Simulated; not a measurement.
# V_Na (0) in a 40-atom cell of NaGaSi2O6 (C2/c)

Aim: the structure, spin and electronic states of V_Na in NaGaSi2O6 (C2/c) with charge 0. The model is a cell of 40 host atoms with 1 Na taken out.

Calculated with an electronic-structure code; plane-wave PAW DFT, PBEsol; relaxation and single points of a defect supercell.

### 1. Starting point

The cell holds 39 atoms: 3 Na, 4 Ga, 8 Si and 24 O. Cell: a = 6.483 Å, b = 6.483 Å, c = 10.578 Å, α = 103.0°, β = 103.0°, γ = 84.5°. It derives from NaGaSi2O6 (space group C2/c). Nearest the centre at fractional (0.300, 0.700, 0.625): O36 at 2.38 Å, O37 at 2.38 Å, O14 at 2.40 Å, O32 at 2.40 Å, O31 at 2.43 Å, O30 at 2.43 Å, O29 at 2.78 Å, O9 at 2.78 Å.

Screening for the image-charge correction: ε∞ = (3.09, 3.09, 3.12), ε0 = principal values (7.90, 7.97, 8.48), computed on the host (DFPT, PBEsol).

The cell's shortest repeat is 6.5 Å.

The total moment is held at 1 μB.

### 2. Relaxing the atoms, PBEsol

The atoms start from small random displacements, which break the site symmetry. Forces are taken at the zone centre alone. The electron count is odd, so at least one spin is unpaired; this run locks the moment at 1 μB.

A first try with fixed occupations did not converge (112 cycles in all, 29 s). This run has a Fermi–Dirac width of 0.01 eV.

Input file q0_M1.relax_smeared/input.yaml:

```yaml
crystal:
  lattice:
    - [4.79943929, -4.35896813, 0.00807315]
    - [4.79943929, 4.35896813, 0.00807315]
    - [-3.23626607, 0.0, 10.07128262]
  atoms:
    - { symbol: Na, position: [0.30018337, 0.69981663, 0.125] }
    - { symbol: Na, position: [0.69981663, 0.30018337, 0.375] }
    - { symbol: Ga, position: [0.90211284, 0.09788716, 0.125] }
    - { symbol: Ga, position: [0.09788716, 0.90211284, 0.375] }
    - { symbol: Si, position: [0.19917918, 0.38228882, 0.3652136] }
    - { symbol: Si, position: [0.80082082, 0.61771118, 0.1347864] }
    - { symbol: Si, position: [0.61771118, 0.80082082, 0.3847864] }
    - { symbol: Si, position: [0.38228882, 0.19917918, 0.1152136] }
    - { symbol: O, position: [0.63681277, 0.6568296, 0.49683284] }
    - { symbol: O, position: [0.3431704, 0.36318723, 0.25316716] }
    - { symbol: O, position: [0.36318723, 0.3431704, 0.00316716] }
    - { symbol: O, position: [0.6568296, 0.63681277, 0.24683284] }
    - { symbol: O, position: [0.38170265, 0.90166666, 0.34878119] }
    - { symbol: O, position: [0.09833334, 0.61829735, 0.40121881] }
    - { symbol: O, position: [0.61829735, 0.09833334, 0.15121881] }
    - { symbol: O, position: [0.90166666, 0.38170265, 0.09878119] }
    - { symbol: O, position: [0.96745061, 0.81010231, 0.18320698] }
    - { symbol: O, position: [0.18989769, 0.03254939, 0.06679302] }
    - { symbol: O, position: [0.03254939, 0.18989769, 0.31679302] }
    - { symbol: O, position: [0.81010231, 0.96745061, 0.43320698] }
    - { symbol: Na, position: [0.69981663, 0.30018337, 0.875] }
    - { symbol: Ga, position: [0.90211284, 0.09788716, 0.625] }
    - { symbol: Ga, position: [0.09788716, 0.90211284, 0.875] }
    - { symbol: Si, position: [0.19917918, 0.38228882, 0.8652136] }
    - { symbol: Si, position: [0.80082082, 0.61771118, 0.6347864] }
    - { symbol: Si, position: [0.61771118, 0.80082082, 0.8847864] }
    - { symbol: Si, position: [0.38228882, 0.19917918, 0.6152136] }
    - { symbol: O, position: [0.63681277, 0.6568296, 0.99683284] }
    - { symbol: O, position: [0.3431704, 0.36318723, 0.75316716] }
    - { symbol: O, position: [0.36318723, 0.3431704, 0.50316716] }
    - { symbol: O, position: [0.6568296, 0.63681277, 0.74683284] }
    - { symbol: O, position: [0.38170265, 0.90166666, 0.84878119] }
    - { symbol: O, position: [0.09833334, 0.61829735, 0.90121881] }
    - { symbol: O, position: [0.61829735, 0.09833334, 0.65121881] }
    - { symbol: O, position: [0.90166666, 0.38170265, 0.59878119] }
    - { symbol: O, position: [0.96745061, 0.81010231, 0.68320698] }
    - { symbol: O, position: [0.18989769, 0.03254939, 0.56679302] }
    - { symbol: O, position: [0.03254939, 0.18989769, 0.81679302] }
    - { symbol: O, position: [0.81010231, 0.96745061, 0.93320698] }
  host:
    repeats: [1, 1, 2]
    atoms:
      - { symbol: Na, position: [0.30018337, 0.69981663, 0.25] }
      - { symbol: Na, position: [0.69981663, 0.30018337, 0.75] }
      # ... 18 more atoms of the perfect host
basis:
  ecutwfc: 420
  xc_grid: 2
hamiltonian:
  xc: pbesol
  pseudopotentials: { kind: paw, paw: { folder: soft_1 }, xc_functional: pbe }
kpoints:
  mp_grid: { grid: [1, 1, 1] }
magnetization:
  spin_polarized: true
  initial_magnetization: 1
  spin_locking: { lock_magnetization: hard }
scf:
  occupations: { method: fermi_dirac, width: 0.01 }
  max_iter: 60
output:
  forces: true
  charged_corrections:
    epsilon: [3.09, 3.09, 3.12]
    static_epsilon: [[8.29, 0.0, -0.27], [0.0, 7.97, 0.0], [-0.27, 0.0, 8.09]]
    defect_position: [0.300183, 0.699817, 0.625]
relax:
  f_tol: 0.02
  max_steps: 80
  random_displacement: { seed: 9090 }
checkpoint:
  write: "../q0_M1.relax_smeared.run"
  compress: false
  write_wavefunctions: true
  write_every: 100000
```

Started as:

```console
dft run input.yaml --threads 4 --pin off --max-ram 15073MiB --backend cpu --events-out ev --progress --plain --runs-dir out
```

Numbers of over 12 decimals in the logs are rounded to 6 here.

The log of the run:

```text
[... repeated set-up lines and file paths are left out, and long positions are rounded to six places ...]
Engine: dft, aarch64-unknown-linux-gnu
Pseudopotentials: kind: paw
Pseudopotential: Na, paw, valence charge 9, recommended cutoff 420 eV (normal), soft_1/Na.paw
Pseudopotential: Ga, paw, valence charge 13, recommended cutoff 420 eV (normal), soft_1/Ga.paw
Pseudopotential: Si, paw, valence charge 4, recommended cutoff 420 eV (normal), soft_1/Si.paw
Pseudopotential: O, paw, valence charge 6, recommended cutoff 420 eV (normal), soft_1/O.paw
Functional definition: PBEsol
  exchange = pbesol_x
  correlation = pbesol_c
Crystal: 39 atoms, lattice volume = 421.622 Å³
Basis set: ecut = 420 eV, 8229 PW (Γ), exchange–correlation on 90×90×144 points (8 copies of the dense FFT grid, shifted against one another)
Bands: 167, of which v1, the nominal top of the filled ones, is band 128 counted from 1 (127 counted from 0)
Symmetry: 1 space group operations
k-points: 1
Non-local potential: Na, projectors of the file, l = 0: 3, l = 1: 2, l = 2: 1
Non-local potential: Ga, projectors of the file, l = 0: 2, l = 1: 2, l = 2: 3, l = 3: 1
Non-local potential: Si, projectors of the file, l = 0: 2, l = 1: 2, l = 2: 1
Non-local potential: O, projectors of the file, l = 0: 2, l = 1: 2, l = 2: 1
PAW form: soft (Blöchl's): semilocal exchange-correlation on the pseudo side does not see the compensation charge
PAW frozen core: Na, regenerated for the run's functional, and the local potential with it (the file was generated under x = pbe(κ = 0.804, μ = 0.219515), c = pbe(β = 0.066725))
PAW frozen core: Ga, regenerated for the run's functional, and the local potential with it (the file was generated under x = pbe(κ = 0.804, μ = 0.219515), c = pbe(β = 0.066725))
PAW frozen core: Si, regenerated for the run's functional, and the local potential with it (the file was generated under x = pbe(κ = 0.804, μ = 0.219515), c = pbe(β = 0.066725))
PAW frozen core: O, regenerated for the run's functional, and the local potential with it (the file was generated under x = pbe(κ = 0.804, μ = 0.219515), c = pbe(β = 0.066725))
PAW one-centre angular grid: Na, 110 points (default); XC on 64 Gauss nodes
PAW one-centre angular grid: Ga, 590 points (default); XC on 64 Gauss nodes
PAW one-centre angular grid: Si, 110 points (default); XC on 64 Gauss nodes
PAW one-centre angular grid: O, 110 points (default); XC on 64 Gauss nodes
Initial density: superposition of atomic densities (chi_scale 0.1, normalization cell, long waves kept (reshape's long-wave potential 0.59 eV rms))
Starting moments: Σ|m| = 1 μB on 39 of 39 sites
Initial wavefunctions: pseudopotential atomic-orbital guess
Functional: x = pbesol(κ = 0.804, μ = 0.123457), c = pbesol(β = 0.046)
SCF iter   1: F=—  HF=-37880.562373 eV  |F-HF|=—  |Δ(HF+E_count)|=         —  Δρ=6.34e-2 (↑5.81e-2 ↓6.34e-2)  dr2=4.98e1  dr2_m=5.12e-1  M=1.000 μB ∫|m|=1.044 μB  β_m=0.30  ethr=3.10e-3  ⟨swp⟩=6.0  Hψ=1442  notcnv=0  defer=6
preconditioner: auto → Resta (q_TF=auto, 2.509 Å⁻¹)  ε∞=3.2  [insulator: Δε(μ)=0.298 eV  Ē_g=19.327 eV  σ=0.010 eV  W_gap=1.00  n_scr=124 (ndim 8)  ℏωp=28.5 eV  f_vac=0.014  D(μ)=0.00/eV (n_scr^D=0)  ε∞_Penn≈3.2]
spin=Collinear: Resta preconditioning applied to the charge; magnetization (m = ρ↑ − ρ↓) channel mixes plain (no charge-response kernel on spin).
SCF iter   2: F=—  HF=-37870.432560 eV  |F-HF|=—  |Δ(HF+E_count)|=    1.01e1  Δρ=4.38e-2 (↑3.54e-2 ↓4.38e-2)  dr2=2.14e1  dr2_m=5.41e-1  M=1.000 μB ∫|m|=1.077 μB  β_m=0.45  ethr=3.10e-3  ⟨swp⟩=2.0  Hψ=646  notcnv=0  defer=68
SCF iter   3: F=—  HF=-37866.810647 eV  |F-HF|=—  |Δ(HF+E_count)|=    3.62e0  Δρ=3.51e-2 (↑1.98e-2 ↓3.51e-2)  dr2=1.15e1  dr2_m=5.34e-1  M=1.000 μB ∫|m|=1.108 μB  β_m=0.45  ethr=3.10e-3  ⟨swp⟩=3.0  Hψ=537  notcnv=0  defer=68
SCF iter   4: F=—  HF=-37864.536465 eV  |F-HF|=—  |Δ(HF+E_count)|=    2.27e0  Δρ=2.03e-2 (↑8.26e-3 ↓2.03e-2)  dr2=3.37e0  dr2_m=2.83e-1  M=1.000 μB ∫|m|=1.120 μB  β_m=0.54  ethr=3.10e-3  ⟨swp⟩=2.0  Hψ=402  notcnv=0  defer=70
SCF iter   5: F=—  HF=-37864.240491 eV  |F-HF|=—  |Δ(HF+E_count)|=   2.96e-1  Δρ=2.29e-2 (↑5.51e-3 ↓2.29e-2)  dr2=3.81e0  dr2_m=4.19e-1  M=1.000 μB ∫|m|=1.130 μB  β_m=0.45  ethr=1.32e-3  ⟨swp⟩=2.0  Hψ=520  notcnv=0  defer=70
SCF iter   6: F=—  HF=-37864.167563 eV  |F-HF|=—  |Δ(HF+E_count)|=   7.29e-2  Δρ=2.01e-2 (↑3.08e-3 ↓2.01e-2)  dr2=2.99e0  dr2_m=3.24e-1  M=1.000 μB ∫|m|=1.147 μB  β_m=0.46  ethr=1.32e-3  ⟨swp⟩=2.0  Hψ=378  notcnv=0  defer=70
SCF iter   7: F=—  HF=-37864.039342 eV  |F-HF|=—  |Δ(HF+E_count)|=   1.28e-1  Δρ=1.52e-2 (↑1.69e-3 ↓1.52e-2)  dr2=1.34e0  dr2_m=2.09e-1  M=1.000 μB ∫|m|=1.124 μB  β_m=0.36  ethr=1.17e-3  ⟨swp⟩=2.0  Hψ=271  notcnv=0  defer=70
SCF iter   8: F=—  HF=-37864.010699 eV  |F-HF|=—  |Δ(HF+E_count)|=   2.86e-2  Δρ=1.07e-2 (↑1.37e-3 ↓1.07e-2)  dr2=7.92e-1  dr2_m=1.09e-1  M=1.000 μB ∫|m|=1.127 μB  β_m=0.37  ethr=5.24e-4  ⟨swp⟩=1.5  Hψ=326  notcnv=0  defer=70
SCF iter   9: F=—  HF=-37863.983087 eV  |F-HF|=—  |Δ(HF+E_count)|=   2.76e-2  Δρ=4.10e-3 (↑7.15e-4 ↓4.10e-3)  dr2=9.58e-2  dr2_m=1.65e-2  M=1.000 μB ∫|m|=1.100 μB  β_m=0.45  ethr=3.11e-4  ⟨swp⟩=1.0  Hψ=325  notcnv=0  defer=70
SCF iter  10: F=—  HF=-37863.989955 eV  |F-HF|=—  |Δ(HF+E_count)|=   6.87e-3  Δρ=1.09e-2 (↑7.72e-4 ↓1.09e-2)  dr2=8.30e-1  dr2_m=1.14e-1  M=1.000 μB ∫|m|=1.119 μB  β_m=0.39  ethr=3.76e-5  ⟨swp⟩=2.0  Hψ=409  notcnv=0  defer=70  recentre
SCF iter  11: F=—  HF=-37863.984519 eV  |F-HF|=—  |Δ(HF+E_count)|=   5.44e-3  Δρ=5.72e-3 (↑4.11e-4 ↓5.72e-3)  dr2=2.32e-1  dr2_m=3.16e-2  M=1.000 μB ∫|m|=1.108 μB  β_m=0.34  ethr=3.76e-5  ⟨swp⟩=2.0  Hψ=373  notcnv=0  defer=70
SCF iter  12: F=—  HF=-37863.980526 eV  |F-HF|=—  |Δ(HF+E_count)|=   3.99e-3  Δρ=3.17e-3 (↑1.58e-4 ↓3.17e-3)  dr2=7.06e-2  dr2_m=9.72e-3  M=1.000 μB ∫|m|=1.103 μB  β_m=0.44  ethr=3.76e-5  ⟨swp⟩=1.0  Hψ=325  notcnv=0  defer=70
SCF iter  13: F=—  HF=-37863.981199 eV  |F-HF|=—  |Δ(HF+E_count)|=   6.74e-4  Δρ=4.80e-3 (↑8.78e-5 ↓4.80e-3)  dr2=1.57e-1  dr2_m=2.21e-2  M=1.000 μB ∫|m|=1.105 μB  β_m=0.72  ethr=2.77e-5  ⟨swp⟩=1.0  Hψ=264  notcnv=0  defer=70
SCF iter  14: F=—  HF=-37863.979937 eV  |F-HF|=—  |Δ(HF+E_count)|=   1.26e-3  Δρ=1.42e-3 (↑1.23e-4 ↓1.42e-3)  dr2=1.43e-2  dr2_m=1.92e-3  M=1.000 μB ∫|m|=1.102 μB  β_m=0.56  ethr=2.77e-5  ⟨swp⟩=1.0  Hψ=325  notcnv=0  defer=70
SCF iter  15: F=—  HF=-37863.979926 eV  |F-HF|=—  |Δ(HF+E_count)|=   1.12e-5  Δρ=1.53e-3 (↑4.70e-5 ↓1.53e-3)  dr2=1.61e-2  dr2_m=2.23e-3  M=1.000 μB ∫|m|=1.102 μB  β_m=0.47  ethr=5.62e-6  ⟨swp⟩=1.0  Hψ=264  notcnv=0  defer=70
[...]
SCF iter  11: F=-37866.935108 eV  HF=-37866.935108 eV  |F-HF|=8.31e-9  |Δ(HF+E_count)|=   4.25e-9  Δρ=1.18e-6 (↑4.03e-7 ↓1.18e-6)  dr2=1.21e-8  dr2_m=9.26e-10  M=1.000 μB ∫|m|=1.115 μB  β_m=0.47  ethr=1.23e-11  ⟨swp⟩=2.0  Hψ=921  notcnv=0
SCF iter  12: F=-37866.935108 eV  HF=-37866.935108 eV  |F-HF|=1.85e-9  |Δ(HF+E_count)|=  2.76e-10  Δρ=6.63e-7 (↑1.63e-7 ↓6.63e-7)  dr2=2.75e-9  dr2_m=3.83e-10  M=1.000 μB ∫|m|=1.115 μB  ethr=4.76e-12  ⟨swp⟩=2.0  Hψ=712  notcnv=0
SCF 7 converged in 12 iterations: F = -37866.935108 eV  dr2 = 2.75e-9
relax step   7: F+E_penalty+E_count = -37866.93510776 eV  Δ(F+E_penalty+E_count) = -2.822e-4 eV  max|allowed force component| = 8.830e-3 eV/Å  Δτ_max = 0.0056 Å  (12 SCF iters, accepted)
NSCF: frozen V_eff on 1 k-points
the band table was solved once a step of the walk had ended and its energy, with any forces and stress, was formed, with the checks that follow a solve (1584 applications of the Hamiltonian). They found nothing against the state; [...]
SCF converged after 12 iterations
Stability checked in part: among states of this total moment the steps that led to this state did not find it unstable. No probe was made; neither looks for a lower state of another moment (fixed_total_moment; see scf.lower_state_search)
Magnetization: 1.0000 μB (128.0000 up, 127.0000 down)
Absolute magnetization: 1.1145 μB (∫|ρ↑−ρ↓|, with the PAW one-centre terms)
Spin contamination: 0.0013 ħ² per cell (⟨S²⟩ above its minimum at these occupations)
Per-site moments (μB) at R_I (Å): [(-0.000105755, 0.980983), (-3.860953053480684e-5, 0.979233), (-1.944616408074835e-6, 0.792467), [... 36 left out ...]
Free energy (F): -37866.935108 eV
Harris-Foulkes:  -37866.935108 eV  (|F-HF|=1.85e-9)
Internal energy: -37866.931954 eV  (E = F + TS)
E sigma→0 (E₀):  -37866.933531 eV
Entropy (-TS):   -0.003154 eV (-0.081 meV/atom)
Fermi energy:    5.178761 (↑ 7.376345, ↓ 5.178761) eV
--- Per-component energies (eV) ---
  E_band       = -1092.236475
  E_kinetic    = 5241.791028
  E_local      = -20619.176769  (includes V_loc(G=0)·N_el)
  E_nonlocal   = 1943.042232
  E_hartree    = 9180.308457
  E_xc         = -2511.853398
  E_vxc        = -2937.010157  (∫ρ·V_xc dr)
  E_paw        = -16474.725512  (= ΣΔE_a)
  E_vpaw       = -3081.518421  (= ΣTr[D̂ρ^β])
  E_aug_tail   = 0.018725  (compensation charges beyond the density's cutoff)
  E_ewald      = -14631.052112
  E_core_change = 4.715393  (= ΣΔE_core)
  E_smearing   = -0.003154  (= −TS)
  E_closure    = -0.000000  (closes the sum)
  Σ components = -37866.935108   (vs F -37866.935108, Δ=0.00e0)
--- Forces (eV/Å), atoms counted from 1 ---
  atom   1  Na    -0.00019560     0.00019944    -0.00008745
  atom   2  Na    -0.00450642     0.00029092     0.00044832
  atom   3  Ga     0.00010313     0.00038584    -0.00181109
  atom   4  Ga     0.00412377    -0.00247007    -0.00532003
  atom   5  Si     0.00737573     0.00383357    -0.00595867
  atom   6  Si     0.00086471    -0.00091598    -0.00210956
  atom   7  Si     0.00420967     0.00458417    -0.00445566
  atom   8  Si    -0.00174088    -0.00107202     0.00218728
  atom   9  O     -0.00393383    -0.00409429     0.00470458
  atom  10  O     -0.00360200    -0.00018137     0.00281794
  atom  11  O      0.00331742    -0.00298596    -0.00187798
  atom  12  O     -0.00341417    -0.00348955     0.00217360
  atom  13  O     -0.00282244     0.00146417    -0.00024353
  atom  14  O     -0.00616200     0.00002588     0.00018295
  atom  15  O      0.00327957    -0.00238542    -0.00340635
  atom  16  O     -0.00347237    -0.00093642     0.00416870
  atom  17  O      0.00046669    -0.00135252     0.00150331
  atom  18  O     -0.00088647    -0.00088326    -0.00178412
  atom  19  O      0.00146219    -0.00018721     0.00627975
  atom  20  O      0.00359514     0.00088451     0.00278437
  atom  21  Na     0.00520497     0.00059578    -0.00089383
  atom  22  Ga    -0.00059694     0.00446073     0.00020180
  atom  23  Ga    -0.00477608    -0.00189502     0.00644070
  atom  24  Si    -0.00330234     0.00617472     0.00672522
  atom  25  Si    -0.00290280     0.00054604     0.00156048
  atom  26  Si    -0.00689448     0.00324471     0.00431448
  atom  27  Si     0.00358085     0.00117242    -0.00166625
  atom  28  O      0.00356351     0.00026930    -0.00299966
  atom  29  O      0.00361815    -0.00420657    -0.00521572
  atom  30  O     -0.00102792     0.00064358     0.00484840
  atom  31  O      0.00144281    -0.00012871    -0.00528277
  atom  32  O      0.00607707    -0.00046011     0.00016206
  atom  33  O      0.00434099     0.00195398    -0.00033412
  atom  34  O      0.00040103    -0.00532784     0.00882948
  atom  35  O     -0.00176943    -0.00409353    -0.00872982
  atom  36  O      0.00235725     0.00304978    -0.00282757
  atom  37  O     -0.00258964     0.00349666     0.00309870
  atom  38  O     -0.00397009    -0.00045775    -0.00181776
  atom  39  O     -0.00079392     0.00021576    -0.00662914
  max |Σ_I F_I| component: 3.16e-5 eV/Å
--- Band table (eV) ---
  k-point 0 ↑: bands = ["-42.9972", "-42.9969", "-42.9627", "-15.1476", [... 159 left out ...] "16.7740", "16.8708", "16.9431", "16.9985"]
  k-point 0 ↓: bands = ["-42.9973", "-42.9970", "-42.9628", "-15.1459", [... 159 left out ...] "16.7895", "16.8915", "16.9558", "17.0089"]
--- Relaxed structure (7 steps of the walk, 7 accepted, 0 SCFs on fresh bases) ---
  F+E_penalty+E_count = -37866.93510776 eV   max|allowed force component| = 8.830e-3 eV/Å
  atoms:
    - { symbol: Na, position: [0.299704, 0.701624, 0.123696] }
    - { symbol: Na, position: [0.699631, 0.301673, 0.374102] }
    - { symbol: Ga, position: [0.903049, 0.098274, 0.123726] }
    - { symbol: Ga, position: [0.100080, 0.904053, 0.376591] }
    - { symbol: Si, position: [0.199791, 0.382865, 0.362272] }
    - { symbol: Si, position: [0.801732, 0.619975, 0.135934] }
    - { symbol: Si, position: [0.617857, 0.802637, 0.384586] }
    - { symbol: Si, position: [0.381317, 0.199609, 0.111476] }
    - { symbol: O, position: [0.642695, 0.655231, 0.494058] }
    - { symbol: O, position: [0.343708, 0.362388, 0.250132] }
    - { symbol: O, position: [0.360156, 0.347454, 0.001905] }
    - { symbol: O, position: [0.653847, 0.641143, 0.245487] }
    - { symbol: O, position: [0.381092, 0.901452, 0.349189] }
    - { symbol: O, position: [0.087773, 0.615586, 0.388111] }
    - { symbol: O, position: [0.617973, 0.100656, 0.148131] }
    - { symbol: O, position: [0.900712, 0.383327, 0.099281] }
    - { symbol: O, position: [0.967762, 0.813173, 0.183155] }
    - { symbol: O, position: [0.188149, 0.033547, 0.064261] }
    - { symbol: O, position: [0.033455, 0.189694, 0.314481] }
    - { symbol: O, position: [0.810265, 0.969302, 0.432104] }
    - { symbol: Na, position: [0.699605, 0.301595, 0.873341] }
    - { symbol: Ga, position: [0.908972, 0.092356, 0.623697] }
    - { symbol: Ga, position: [0.097251, 0.901219, 0.870813] }
    - { symbol: Si, position: [0.198652, 0.383436, 0.862804] }
    - { symbol: Si, position: [0.794224, 0.623246, 0.635558] }
    - { symbol: Si, position: [0.618447, 0.801510, 0.885156] }
    - { symbol: Si, position: [0.378079, 0.207077, 0.611854] }
    - { symbol: O, position: [0.638936, 0.657569, 0.997282] }
    - { symbol: O, position: [0.346087, 0.358606, 0.753351] }
    - { symbol: O, position: [0.363346, 0.346676, 0.499002] }
    - { symbol: O, position: [0.654614, 0.637984, 0.748407] }
    - { symbol: O, position: [0.385724, 0.913532, 0.859304] }
    - { symbol: O, position: [0.099833, 0.620198, 0.898215] }
    - { symbol: O, position: [0.618013, 0.108887, 0.643801] }
    - { symbol: O, position: [0.892490, 0.383335, 0.603610] }
    - { symbol: O, position: [0.958276, 0.817065, 0.684289] }
    - { symbol: O, position: [0.184268, 0.043015, 0.563119] }
    - { symbol: O, position: [0.031977, 0.191048, 0.815288] }
    - { symbol: O, position: [0.811627, 0.967832, 0.932958] }
```

The job ended after 40 s (4 threads of Arm Neoverse V1, shared host; peak memory 0.76 GiB; 2.5 min of CPU time).

Relaxation path:

```tsv
step	energy less that of the first step (eV)	largest force component (eV/Å)
1	0.0000	5.3319
2	-1.6718	3.3603
3	-2.8707	0.6158
4	-2.9256	0.2268
5	-2.9522	0.1081
6	-2.9549	0.0332
7	-2.9552	0.0088
```

The atoms that moved most (Å, from the sites as typed, ahead of the random displacement, the mean shift of all atoms taken out):

```tsv
atom	dx	dy	dz	length
O32	0.032	0.022	0.119	0.125
O14	-0.032	0.022	-0.119	0.125
O34	0.063	0.035	-0.062	0.095
O35	-0.062	0.035	0.062	0.094
O36	-0.025	0.058	0.024	0.068
O37	0.025	0.058	-0.024	0.067
Ga22	0.000	-0.066	0.000	0.066
O29	-0.019	-0.045	0.015	0.051
```

Final coordinates:

```xyz
39
Lattice="4.7994 -4.3590 0.0081 4.7994 4.3590 0.0081 -3.2363 0.0000 10.0713" Properties=species:S:1:pos:R:3 pbc="T T T"
Na    4.4055    1.7520    1.2539
Na    3.5950   -1.7347    3.7758
Ga    4.4054   -3.5080    1.2542
Ga    3.6005    3.5045    3.8009
Si    1.6240    0.7980    3.6532
Si    6.3835   -0.7923    1.3805
Si    5.5730    0.8055    3.8847
Si    2.4274   -0.7921    1.1274
O     4.6304    0.0546    4.9863
O     2.5794    0.0814    2.5248
O     3.3900   -0.0554    0.0249
O     5.4208   -0.0554    2.4828
O     5.0254    2.2682    3.5271
O     2.1197    2.3007    3.9145
O     2.9696   -2.2550    1.4977
O     5.8414   -2.2553    1.0103
O     7.9548   -0.6738    1.8590
O     0.8560   -0.6739    0.6490
O     0.0532    0.6810    3.1690
O     7.1425    0.6932    4.3662
Na    1.9788   -1.7349    8.8038
Ga    2.7874   -3.5596    6.2895
Ga    1.9739    3.5045    8.7783
Si    0.0014    0.8055    8.6942
Si    4.7462   -0.7453    6.4123
Si    3.9504    0.7980    8.9261
Si    0.8283   -0.7454    6.1669
O     2.9950    0.0812   10.0544
O     0.9441    0.0546    7.5929
O     1.7928   -0.0727    5.0313
O     3.7817   -0.0725    7.5478
O     3.4548    2.3007    8.6648
O     0.5489    2.2683    9.0520
O     1.4052   -2.2193    6.4898
O     4.1698   -2.2194    6.0894
O     6.3061   -0.6155    6.9060
O    -0.7316   -0.6157    5.6732
O    -1.5681    0.6934    8.2128
O     5.5211    0.6809    9.4105
```

The largest force component ends at 0.0088 eV/Å, within the tolerance of 0.02 eV/Å. The energy fell by 2.96 eV, counted from the randomly displaced start.

Neighbours of the ideal centre at the end:

```tsv
atom	distance (Å)
O31	2.419
O30	2.424
O36	2.444
O37	2.461
O32	2.520
O14	2.539
O29	2.806
O9	2.831
```

[end of part 1 of 2]

[Logs are printed without paths, hosts, clocks, repeated set-up lines and the standing remarks that a program may print on its own settings, such as how far it seeks lower states.]

[Hosts, paths, dates, database ids (printed as entryN), source tags and the programs' standing remarks are cut or masked in the printed files.]

[A defect's name tells the site on which it was built; relaxed atoms can leave that site.]

[For some hosts the program warned that the k-mesh of the response run may be too coarse for force constants and the static dielectric constant; such warnings are not shown here.]
